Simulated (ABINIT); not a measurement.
**BN (scaled on purpose to 1.08 of the tabulated volume): electron–phonon self-energy of the band edges in ABINIT**

Aim: the zero-point and thermal shift of the gap of BN (scaled on purpose to 1.08 of the tabulated volume) in non-adiabatic Allen–Heine–Cardona theory.

Main program and level: ABINIT 10.8.3; DFT LDA, scalar-relativistic, plane waves, PseudoDojo norm-conserving pseudopotentials.

### Step 1. Set-up

Symmetry: F-43m, No. 216, cubic system. The conventional cell has a = 3.720 Å, b = 3.720 Å, c = 3.720 Å, α = 90.00°, β = 90.00°, γ = 90.00°. Nearest to B lie 4 N at 1.61 Å. Nearest to N lie 4 B at 1.61 Å. Farther neighbours and most contacts between anions are not listed.

Coordinates:

```cif
data_structure
_symmetry_space_group_name_H-M 'P 1'
_symmetry_Int_Tables_number 1
_cell_length_a 2.6306
_cell_length_b 2.6306
_cell_length_c 2.6306
_cell_angle_alpha 60.000
_cell_angle_beta 60.000
_cell_angle_gamma 60.000
_cell_volume 12.87
loop_
_atom_site_label
_atom_site_type_symbol
_atom_site_fract_x
_atom_site_fract_y
_atom_site_fract_z
_atom_site_occupancy
B1 B 0.00000 0.00000 0.00000 1
N2 N 0.75000 0.75000 0.75000 1
```

### Step 2. Ground state

The ground state, with its potential written out for the Sternheimer part of the self-energy.

gs.abi

```
# ground state
tolvrs 1.0d-16
prtden 1
prtwf 1

# basis, mesh and filling
ecut 42.0
ngkpt 8 8 8
nshiftk 1
shiftk 0.0 0.0 0.0
istwfk *1
occopt 1
nband 4
nstep 100
diemac 9.0
prtebands 0
prtgsr 0

# cell and atoms
acell 3*1.0 Angstrom
rprim 
    -1.860112861 0.0 1.860112861
    0.0 1.860112861 1.860112861
    -1.860112861 1.860112861 0.0
ntypat 2
znucl 5 7
natom 2
typat 1 2
xred 
    0.0 0.0 0.0
    0.75 0.75 0.75
pp_dirpath "./pseudo"
pseudos "B.upf, N.upf"

prtpot 1
```

Launch:

```sh
> OMP_NUM_THREADS=1 mpirun -n 5 abinit gs.abi > gs.log
```

Numbers of over 12 decimals in the logs are rounded to 6 here.

Log:

```text
- input  file    -> gs.abi
- output file    -> gs.abo
- root for input  files -> gsi
- root for output files -> gso

 Symmetries : space group F-4 3 m (#216); Bravais cF (face-center cubic)
================================================================================
 Values of the parameters that define the memory need of the present run
     intxc =       0    ionmov =       0      iscf =       7    lmnmax =       4
     lnmax =       4     mgfft =      30  mpssoang =       2    mqgrid =    3001
[...]
0.04688    0.09375    0.04688    0.02344    0.01172
           xangst      0.0000000000E+00  0.0000000000E+00  0.0000000000E+00
[...]
xcart      0.0000000000E+00  0.0000000000E+00  0.0000000000E+00
                      -5.2726558059E+00  5.2726558059E+00  5.2726558059E+00
             xred      0.0000000000E+00  0.0000000000E+00  0.0000000000E+00
                       7.5000000000E-01  7.5000000000E-01  7.5000000000E-01
            znucl        5.00000    7.00000

================================================================================
[key lines of the parts left out:]
pressure_GPa:  -3.7048E+01
```

It took 3.9 s on 5 MPI ranks of Intel Xeon at 2.80GHz (Skylake/Cascade Lake), shared host; peak memory 0.07 GiB.

Numbers from this step:

```
free energy     : -365.1614 eV
volume per atom : 6.436 Å³
pressure        : -37.05 GPa
```

The run ends at a pressure of -37.05 GPa.

### Step 3. Linear response on the coarse mesh

Phonons and first-order potentials on the 4×4×4 mesh, with the field response for the long-range dipole terms.

dfpt.abi

```
ndtset 9

# common to the responses
getwfk_filepath "gso_WFK"
nqpt 1
kptopt 3
rfphon 1
rfatpol 1 2
rfdir 1 1 1
tolvrs 1.0d-08
prtpot 1
prtwf 0
prepgkk 0

# d/dk
qpt1 0.0 0.0 0.0
kptopt1 2
rfphon1 0
rfelfd1 2
iscf1 -3
tolvrs1 0.0
tolwfr1 1.0d-18
prtwf1 1
prtpot1 0

# zone centre: displacements and field
qpt2 0.0 0.0 0.0
kptopt2 2
rfelfd2 3
getddk2 1

# the other wavevectors
qpt3 0.25 0.0 0.0
qpt4 0.5 0.0 0.0
qpt5 0.25 0.25 0.0
qpt6 0.5 0.25 0.0
qpt7 -0.25 0.25 0.0
qpt8 0.5 0.5 0.0
qpt9 -0.25 0.5 0.25
getwfq_filepath3 "gso_WFK"
getwfq_filepath4 "gso_WFK"
getwfq_filepath5 "gso_WFK"
getwfq_filepath6 "gso_WFK"
getwfq_filepath7 "gso_WFK"
getwfq_filepath8 "gso_WFK"
getwfq_filepath9 "gso_WFK"

# basis, mesh and filling
ecut 42.0
ngkpt 8 8 8
nshiftk 1
shiftk 0.0 0.0 0.0
istwfk *1
occopt 1
nband 4
nstep 100
diemac 9.0
prtebands 0
prtgsr 0

# cell and atoms
acell 3*1.0 Angstrom
rprim 
    -1.860112861 0.0 1.860112861
    0.0 1.860112861 1.860112861
    -1.860112861 1.860112861 0.0
ntypat 2
znucl 5 7
natom 2
typat 1 2
xred 
    0.0 0.0 0.0
    0.75 0.75 0.75
pp_dirpath "./pseudo"
pseudos "B.upf, N.upf"
```

Launch:

```sh
> OMP_NUM_THREADS=1 mpirun -n 5 abinit dfpt.abi > dfpt.log
```

Log:

```text
- input  file    -> dfpt.abi
- output file    -> dfpt.abo
- root for input  files -> dfpti
- root for output files -> dfpto

 DATASET    1 : space group F-4 3 m (#216); Bravais cF (face-center cubic)
================================================================================
 Values of the parameters that define the memory need for DATASET  1 (RF).
     intxc =       0      iscf =      -3    lmnmax =       4     lnmax =       4
     mgfft =      30  mpssoang =       2    mqgrid =    3001     natom =       2
[...]
[...]
                       outvars : Printing only first  50 k-points.
           xangst      0.0000000000E+00  0.0000000000E+00  0.0000000000E+00
[...]
xcart      0.0000000000E+00  0.0000000000E+00  0.0000000000E+00
                      -5.2726558059E+00  5.2726558059E+00  5.2726558059E+00
             xred      0.0000000000E+00  0.0000000000E+00  0.0000000000E+00
                       7.5000000000E-01  7.5000000000E-01  7.5000000000E-01
            znucl        5.00000    7.00000

================================================================================
```

The job ended after 11 min (5 MPI ranks; peak memory 0.11 GiB).

ε∞:

```
4.65 0.00 0.00
0.00 4.65 0.00
0.00 0.00 4.65
```

The ε∞ is isotropic, 4.65.

### Step 4. Bands for the sum, k-mesh 4×4×4

The sum over wavevectors needs wavefunctions at k + q, with a few empty bands.

nscf4_14.abi

```
# bands on the mesh of the sum
iscf -2
getden_filepath "gso_DEN"
tolwfr 1.0d-16
nbdbuf 4
prtwf 1

# basis, mesh and filling
ecut 42.0
ngkpt 4 4 4
nshiftk 1
shiftk 0.0 0.0 0.0
istwfk *1
occopt 1
nband 18
nstep 100
diemac 9.0
prtebands 0
prtgsr 0

# cell and atoms
acell 3*1.0 Angstrom
rprim 
    -1.860112861 0.0 1.860112861
    0.0 1.860112861 1.860112861
    -1.860112861 1.860112861 0.0
ntypat 2
znucl 5 7
natom 2
typat 1 2
xred 
    0.0 0.0 0.0
    0.75 0.75 0.75
pp_dirpath "./pseudo"
pseudos "B.upf, N.upf"
```

Launch:

```sh
> OMP_NUM_THREADS=1 mpirun -n 5 abinit nscf4_14.abi > nscf4_14.log
```

Log:

```text
- input  file    -> nscf4_14.abi
- output file    -> nscf4_14.abo
- root for input  files -> nscf4_14i
- root for output files -> nscf4_14o

 Symmetries : space group F-4 3 m (#216); Bravais cF (face-center cubic)
================================================================================
 Values of the parameters that define the memory need of the present run
     intxc =       0    ionmov =       0      iscf =      -2    lmnmax =       4
     lnmax =       4     mgfft =      30  mpssoang =       2    mqgrid =    3001
[...]
typat      1  2
              wtk        0.01563    0.12500    0.06250    0.09375    0.37500    0.18750
                         0.04688    0.09375
           xangst      0.0000000000E+00  0.0000000000E+00  0.0000000000E+00
[...]
xcart      0.0000000000E+00  0.0000000000E+00  0.0000000000E+00
                      -5.2726558059E+00  5.2726558059E+00  5.2726558059E+00
             xred      0.0000000000E+00  0.0000000000E+00  0.0000000000E+00
                       7.5000000000E-01  7.5000000000E-01  7.5000000000E-01
            znucl        5.00000    7.00000

================================================================================
```

Run time: 4.1 s. Hardware: 5 MPI ranks; peak memory 0.07 GiB; 19 s of CPU time.

Numbers from this step:

```
gap on the mesh of this run : 4.299 eV
```

### Step 5. Self-energy, k-mesh 4×4×4, fine mesh 4×4×4

The Fan–Migdal and Debye–Waller terms at the band edges. High empty bands enter by the Sternheimer equation, and the divergence of polar coupling at the zone centre is integrated analytically.

eph_q4.abi

```
# electron-phonon self-energy
optdriver 7
eph_task 4
getddb_filepath "merged_DDB"
getdvdb_filepath "merged_DVDB"
getwfk_filepath "nscf4_14o_WFK"
getpot_filepath "gso_POT"
ddb_ngqpt 4 4 4
eph_ngqpt_fine 4 4 4
eph_stern 1
eph_intmeth 1
zcut 0.01 eV
tmesh 0.0 100.0 9
gw_qprange 0
symsigma 1
eph_frohl_ntheta 12
nfreqsp 241
freqspmax 2.4 eV
prtphdos 0
mixprec 1
boxcutmin 1.1
tolwfr 1.0d-14

# basis, mesh and filling
ecut 42.0
ngkpt 4 4 4
nshiftk 1
shiftk 0.0 0.0 0.0
istwfk *1
occopt 1
nband 14
nstep 100
diemac 9.0
prtebands 0
prtgsr 0

# cell and atoms
acell 3*1.0 Angstrom
rprim 
    -1.860112861 0.0 1.860112861
    0.0 1.860112861 1.860112861
    -1.860112861 1.860112861 0.0
ntypat 2
znucl 5 7
natom 2
typat 1 2
xred 
    0.0 0.0 0.0
    0.75 0.75 0.75
pp_dirpath "./pseudo"
pseudos "B.upf, N.upf"
```

mrgddb.in

```
merged_DDB
merged
8
dfpto_DS2_DDB
dfpto_DS3_DDB
dfpto_DS4_DDB
dfpto_DS5_DDB
dfpto_DS6_DDB
dfpto_DS7_DDB
dfpto_DS8_DDB
dfpto_DS9_DDB
```

mrgdv.in

```
merged_DVDB
merged
28
dfpto_DS2_POT1
dfpto_DS2_POT4
dfpto_DS3_POT1
dfpto_DS3_POT2
dfpto_DS3_POT4
dfpto_DS3_POT5
dfpto_DS4_POT1
dfpto_DS4_POT2
dfpto_DS4_POT4
dfpto_DS4_POT5
dfpto_DS5_POT1
dfpto_DS5_POT4
dfpto_DS6_POT1
dfpto_DS6_POT2
dfpto_DS6_POT3
dfpto_DS6_POT4
dfpto_DS6_POT5
dfpto_DS6_POT6
dfpto_DS7_POT1
dfpto_DS7_POT3
dfpto_DS7_POT4
dfpto_DS7_POT6
dfpto_DS8_POT1
dfpto_DS8_POT4
dfpto_DS9_POT1
dfpto_DS9_POT2
dfpto_DS9_POT4
dfpto_DS9_POT5
```

Launch:

```sh
> OMP_NUM_THREADS=1 mpirun -n 5 abinit eph_q4.abi > eph_q4.log
```

Log:

```text
- input  file    -> eph_q4.abi
- output file    -> eph_q4.abo
- root for input  files -> eph_q4i
- root for output files -> eph_q4o

 Symmetries : space group F-4 3 m (#216); Bravais cF (face-center cubic)
================================================================================
 Values of the parameters that define the memory need of the present run
     intxc =       0    ionmov =       0      iscf =       7    lmnmax =       4
     lnmax =       4     mgfft =      16  mpssoang =       2    mqgrid =    3001
[...]
tolwfr      1.00000000E-14
            tmesh      0.00000000E+00  1.00000000E+02  9.00000000E+00
            typat      1  2
           xangst      0.0000000000E+00  0.0000000000E+00  0.0000000000E+00
[...]
xcart      0.0000000000E+00  0.0000000000E+00  0.0000000000E+00
                      -5.2726558059E+00  5.2726558059E+00  5.2726558059E+00
             xred      0.0000000000E+00  0.0000000000E+00  0.0000000000E+00
                       7.5000000000E-01  7.5000000000E-01  7.5000000000E-01
             zcut      3.67493222E-04 Hartree
            znucl        5.00000    7.00000

================================================================================
```

Run time: 5.3 s. Hardware: 5 MPI ranks; peak memory 0.08 GiB.

Bands 1 to 4 are filled; E_QP and Z are left blank where the level sits near a pole and the linearised equation fails. Self energy, by row:

```tsv
T (K)	k1	k2	k3	band	E_KS (eV)	E_QP (eV)	E_QP - E_KS (eV)	Re Sigma(E_KS) (eV)	Im Sigma(E_KS) (eV)	Z	Fan-Migdal (eV)	Debye-Waller (eV)
0	0	0	0	2	6.921	7.092	0.171	0.268	-0.001	0.637	-2.19	2.458
0	0	0	0	3	6.921	7.092	0.171	0.268	-0.001	0.637	-2.19	2.458
0	0	0	0	4	6.921	7.092	0.171	0.268	-0.001	0.637	-2.19	2.458
0	0	0	0	5	15.25	15.05	-0.207	-0.358	-0.004	0.577	-1.936	1.578
0	0	0	0	6	15.25	15.05	-0.207	-0.358	-0.004	0.577	-1.936	1.578
0	0	0	0	7	15.25	15.05	-0.207	-0.358	-0.004	0.577	-1.936	1.578
300	0	0	0	2	6.921	7.093	0.171	0.272	-0.001	0.63	-2.504	2.776
300	0	0	0	3	6.921	7.093	0.171	0.272	-0.001	0.63	-2.504	2.776
300	0	0	0	4	6.921	7.093	0.171	0.272	-0.001	0.63	-2.504	2.776
300	0	0	0	5	15.25	15.04	-0.211	-0.376	-0.004	0.562	-2.135	1.759
300	0	0	0	6	15.25	15.04	-0.211	-0.376	-0.004	0.562	-2.135	1.759
300	0	0	0	7	15.25	15.04	-0.211	-0.376	-0.004	0.562	-2.135	1.759
600	0	0	0	2	6.921	7.095	0.174	0.299	-0.001	0.582	-3.633	3.932
600	0	0	0	3	6.921	7.095	0.174	0.299	-0.001	0.582	-3.633	3.932
600	0	0	0	4	6.921	7.095	0.174	0.299	-0.001	0.582	-3.633	3.932
600	0	0	0	5	15.25	-	-	-0.457	-0.006	-	-2.903	2.446
600	0	0	0	6	15.25	-	-	-0.457	-0.006	-	-2.903	2.446
600	0	0	0	7	15.25	-	-	-0.457	-0.006	-	-2.903	2.446
0	0.5	0.5	0	3	2.398	2.544	0.146	0.243	-0.006	0.602	-1.448	1.691
0	0.5	0.5	0	4	2.398	2.544	0.146	0.243	-0.006	0.602	-1.448	1.691
0	0.5	0.5	0	5	11.22	11	-0.22	-0.371	-0.007	0.592	-0.763	0.392
300	0.5	0.5	0	3	2.398	2.546	0.148	0.254	-0.007	0.581	-1.65	1.904
300	0.5	0.5	0	4	2.398	2.546	0.148	0.254	-0.007	0.581	-1.65	1.904
300	0.5	0.5	0	5	11.22	11	-0.222	-0.377	-0.007	0.588	-0.814	0.437
600	0.5	0.5	0	3	2.398	-	-	0.302	-0.01	-	-2.386	2.689
600	0.5	0.5	0	4	2.398	-	-	0.302	-0.01	-	-2.386	2.689
600	0.5	0.5	0	5	11.22	10.99	-0.227	-0.412	-0.008	0.55	-1.02	0.607
```

Non-adiabatic Allen-Heine-Cardona theory, fixed cell. The shift of the fundamental gap, on the mass shell by temperature:

```tsv
temperature (K)	shift of the fundamental gap, on the mass shell (meV)
0	-639
100	-639
200	-641
300	-649
400	-664
500	-685
600	-711
700	-741
800	-772
```

### Step 6. The electron–phonon self-energy, k-mesh 8×8×8, fine mesh 8×8×8

A denser mesh for the sum, with the potentials interpolated from the coarse one.

eph_q8.abi, as its differences from eph_q4.abi of step 5:

```diff
@@ -5,6 +5,6 @@
 getdvdb_filepath "merged_DVDB"
-getwfk_filepath "nscf4_14o_WFK"
+getwfk_filepath "nscf8_14o_WFK"
 getpot_filepath "gso_POT"
 ddb_ngqpt 4 4 4
-eph_ngqpt_fine 4 4 4
+eph_ngqpt_fine 8 8 8
 eph_stern 1
@@ -25,3 +25,3 @@
 ecut 42.0
-ngkpt 4 4 4
+ngkpt 8 8 8
 nshiftk 1
```

Launch:

```sh
> OMP_NUM_THREADS=1 mpirun -n 5 abinit eph_q8.abi > eph_q8.log
```

Log:

```text
- input  file    -> eph_q8.abi
- output file    -> eph_q8.abo
- root for input  files -> eph_q8i
- root for output files -> eph_q8o

 Symmetries : space group F-4 3 m (#216); Bravais cF (face-center cubic)
================================================================================
 Values of the parameters that define the memory need of the present run
     intxc =       0    ionmov =       0      iscf =       7    lmnmax =       4
     lnmax =       4     mgfft =      16  mpssoang =       2    mqgrid =    3001
[...]
tolwfr      1.00000000E-14
            tmesh      0.00000000E+00  1.00000000E+02  9.00000000E+00
            typat      1  2
           xangst      0.0000000000E+00  0.0000000000E+00  0.0000000000E+00
[...]
xcart      0.0000000000E+00  0.0000000000E+00  0.0000000000E+00
                      -5.2726558059E+00  5.2726558059E+00  5.2726558059E+00
             xred      0.0000000000E+00  0.0000000000E+00  0.0000000000E+00
                       7.5000000000E-01  7.5000000000E-01  7.5000000000E-01
             zcut      3.67493222E-04 Hartree
            znucl        5.00000    7.00000

================================================================================
```

The job ended after 8.8 s (5 MPI ranks; peak memory 0.09 GiB).

Bands 1 to 4 are filled; E_QP and Z are left blank where the level sits near a pole and the linearised equation fails. Self energy, by row:

```tsv
T (K)	k1	k2	k3	band	E_KS (eV)	E_QP (eV)	E_QP - E_KS (eV)	Re Sigma(E_KS) (eV)	Im Sigma(E_KS) (eV)	Z	Fan-Migdal (eV)	Debye-Waller (eV)
0	0	0	0	2	6.921	7.102	0.181	0.217	-0.001	0.831	-2.314	2.532
0	0	0	0	3	6.921	7.102	0.181	0.217	-0.001	0.831	-2.314	2.532
0	0	0	0	4	6.921	7.102	0.181	0.217	-0.001	0.831	-2.314	2.532
0	0	0	0	5	15.25	-	-	-0.219	-0.014	-	-1.837	1.618
0	0	0	0	6	15.25	-	-	-0.219	-0.014	-	-1.837	1.618
0	0	0	0	7	15.25	-	-	-0.219	-0.014	-	-1.837	1.618
300	0	0	0	2	6.921	7.104	0.183	0.222	-0.002	0.823	-2.732	2.955
300	0	0	0	3	6.921	7.104	0.183	0.222	-0.002	0.823	-2.732	2.955
300	0	0	0	4	6.921	7.104	0.183	0.222	-0.002	0.823	-2.732	2.955
300	0	0	0	5	15.25	-	-	-0.248	-0.022	-	-2.105	1.857
300	0	0	0	6	15.25	-	-	-0.248	-0.022	-	-2.105	1.857
300	0	0	0	7	15.25	-	-	-0.248	-0.022	-	-2.105	1.857
600	0	0	0	2	6.921	7.121	0.2	0.257	-0.002	0.778	-4.018	4.275
600	0	0	0	3	6.921	7.121	0.2	0.257	-0.002	0.778	-4.018	4.275
600	0	0	0	4	6.921	7.121	0.2	0.257	-0.002	0.778	-4.018	4.275
600	0	0	0	5	15.25	-	-	-0.38	-0.081	-	-3.014	2.634
600	0	0	0	6	15.25	-	-	-0.38	-0.081	-	-3.014	2.634
600	0	0	0	7	15.25	-	-	-0.38	-0.081	-	-3.014	2.634
0	0.5	0.5	0	3	2.398	-	-	0.171	-0.369	-	-1.569	1.74
0	0.5	0.5	0	4	2.398	-	-	0.171	-0.369	-	-1.569	1.74
0	0.5	0.5	0	5	11.22	11.01	-0.213	-0.243	-0.001	0.874	-0.645	0.402
300	0.5	0.5	0	3	2.398	-	-	0.17	-0.38	-	-1.854	2.024
300	0.5	0.5	0	4	2.398	-	-	0.17	-0.38	-	-1.854	2.024
300	0.5	0.5	0	5	11.22	11	-0.218	-0.25	-0.001	0.87	-0.711	0.461
600	0.5	0.5	0	3	2.398	-	-	0.16	-0.438	-	-2.758	2.918
600	0.5	0.5	0	4	2.398	-	-	0.16	-0.438	-	-2.758	2.918
600	0.5	0.5	0	5	11.22	10.97	-0.247	-0.292	-0.002	0.846	-0.946	0.654
```

Non-adiabatic Allen-Heine-Cardona theory, fixed cell. Table of shift of the fundamental gap, on the mass shell by temperature:

```tsv
temperature (K)	shift of the fundamental gap, on the mass shell (meV)
0	-460
100	-461
200	-464
300	-472
400	-490
500	-517
600	-549
700	-585
800	-623
```

On the mass shell the zero-point shift moves by +179 meV from the mesh before.

### Step 7. The electron–phonon self-energy, k-mesh 16×16×16, fine mesh 16×16×16

A denser mesh for the sum, with the potentials interpolated from the coarse one.

eph_q16.abi, as its differences from eph_q8.abi of step 6:

```diff
@@ -5,6 +5,6 @@
 getdvdb_filepath "merged_DVDB"
-getwfk_filepath "nscf8_14o_WFK"
+getwfk_filepath "nscf16_14o_WFK"
 getpot_filepath "gso_POT"
 ddb_ngqpt 4 4 4
-eph_ngqpt_fine 8 8 8
+eph_ngqpt_fine 16 16 16
 eph_stern 1
@@ -25,3 +25,3 @@
 ecut 42.0
-ngkpt 8 8 8
+ngkpt 16 16 16
 nshiftk 1
```

Launch:

```sh
> OMP_NUM_THREADS=1 mpirun -n 5 abinit eph_q16.abi > eph_q16.log
```

Log:

```text
- input  file    -> eph_q16.abi
- output file    -> eph_q16.abo
- root for input  files -> eph_q16i
- root for output files -> eph_q16o

 Symmetries : space group F-4 3 m (#216); Bravais cF (face-center cubic)
================================================================================
 Values of the parameters that define the memory need of the present run
     intxc =       0    ionmov =       0      iscf =       7    lmnmax =       4
     lnmax =       4     mgfft =      16  mpssoang =       2    mqgrid =    3001
[...]
tolwfr      1.00000000E-14
            tmesh      0.00000000E+00  1.00000000E+02  9.00000000E+00
            typat      1  2
           xangst      0.0000000000E+00  0.0000000000E+00  0.0000000000E+00
[...]
xcart      0.0000000000E+00  0.0000000000E+00  0.0000000000E+00
                      -5.2726558059E+00  5.2726558059E+00  5.2726558059E+00
             xred      0.0000000000E+00  0.0000000000E+00  0.0000000000E+00
                       7.5000000000E-01  7.5000000000E-01  7.5000000000E-01
             zcut      3.67493222E-04 Hartree
            znucl        5.00000    7.00000

================================================================================
```

It took 23 s on 5 MPI ranks; peak memory 0.12 GiB; 1.9 min of CPU time.

Bands 1 to 4 are filled; E_QP and Z are left blank where the level sits near a pole and the linearised equation fails. Self energy, by row:

```tsv
T (K)	k1	k2	k3	band	E_KS (eV)	E_QP (eV)	E_QP - E_KS (eV)	Re Sigma(E_KS) (eV)	Im Sigma(E_KS) (eV)	Z	Fan-Migdal (eV)	Debye-Waller (eV)
0	0	0	0	2	6.921	7.085	0.163	0.204	-0.002	0.801	-2.348	2.552
0	0	0	0	3	6.921	7.085	0.163	0.204	-0.002	0.801	-2.348	2.552
0	0	0	0	4	6.921	7.085	0.163	0.204	-0.002	0.801	-2.348	2.552
0	0	0	0	5	15.25	-	-	-0.397	-0.326	-	-2.026	1.629
0	0	0	0	6	15.25	-	-	-0.397	-0.326	-	-2.026	1.629
0	0	0	0	7	15.25	-	-	-0.397	-0.326	-	-2.026	1.629
300	0	0	0	2	6.921	7.084	0.163	0.208	-0.003	0.78	-2.839	3.047
300	0	0	0	3	6.921	7.084	0.163	0.208	-0.003	0.78	-2.839	3.047
300	0	0	0	4	6.921	7.084	0.163	0.208	-0.003	0.78	-2.839	3.047
300	0	0	0	5	15.25	-	-	-0.429	-0.358	-	-2.337	1.908
300	0	0	0	6	15.25	-	-	-0.429	-0.358	-	-2.337	1.908
300	0	0	0	7	15.25	-	-	-0.429	-0.358	-	-2.337	1.908
600	0	0	0	2	6.921	7.073	0.151	0.236	-0.006	0.64	-4.221	4.458
600	0	0	0	3	6.921	7.073	0.151	0.236	-0.006	0.64	-4.221	4.458
600	0	0	0	4	6.921	7.073	0.151	0.236	-0.006	0.64	-4.221	4.458
600	0	0	0	5	15.25	-	-	-0.544	-0.496	-	-3.278	2.734
600	0	0	0	6	15.25	-	-	-0.544	-0.496	-	-3.278	2.734
600	0	0	0	7	15.25	-	-	-0.544	-0.496	-	-3.278	2.734
0	0.5	0.5	0	3	2.398	-	-	0.047	-0.147	-	-1.706	1.753
0	0.5	0.5	0	4	2.398	-	-	0.047	-0.147	-	-1.706	1.753
0	0.5	0.5	0	5	11.22	11.03	-0.192	-0.215	-0.001	0.893	-0.62	0.405
300	0.5	0.5	0	3	2.398	-	-	0.048	-0.157	-	-2.038	2.086
300	0.5	0.5	0	4	2.398	-	-	0.048	-0.157	-	-2.038	2.086
300	0.5	0.5	0	5	11.22	11.02	-0.197	-0.223	-0.001	0.884	-0.697	0.474
600	0.5	0.5	0	3	2.398	-	-	0.035	-0.196	-	-3.006	3.041
600	0.5	0.5	0	4	2.398	-	-	0.035	-0.196	-	-3.006	3.041
600	0.5	0.5	0	5	11.22	11	-0.222	-0.271	-0.002	0.817	-0.95	0.679
```

Non-adiabatic Allen-Heine-Cardona theory, fixed cell. The shift of the fundamental gap, on the mass shell by temperature:

```tsv
temperature (K)	shift of the fundamental gap, on the mass shell (meV)
0	-419
100	-419
200	-422
300	-431
400	-450
500	-476
600	-507
700	-544
800	-583
```

On the mass shell the zero-point shift moves by +41 meV from the mesh before.

(Continued in part 2 of 2.)

[Launcher and loader lines and one remark on files are left out of these logs.]

[Logs are printed without paths, hosts, clocks, repeated set-up lines and the standing remarks that a program may print on its own settings, such as how far it seeks lower states.]

[Hosts, paths, dates, database ids (printed as entryN), source tags and the programs' standing remarks are cut or masked in the printed files.]
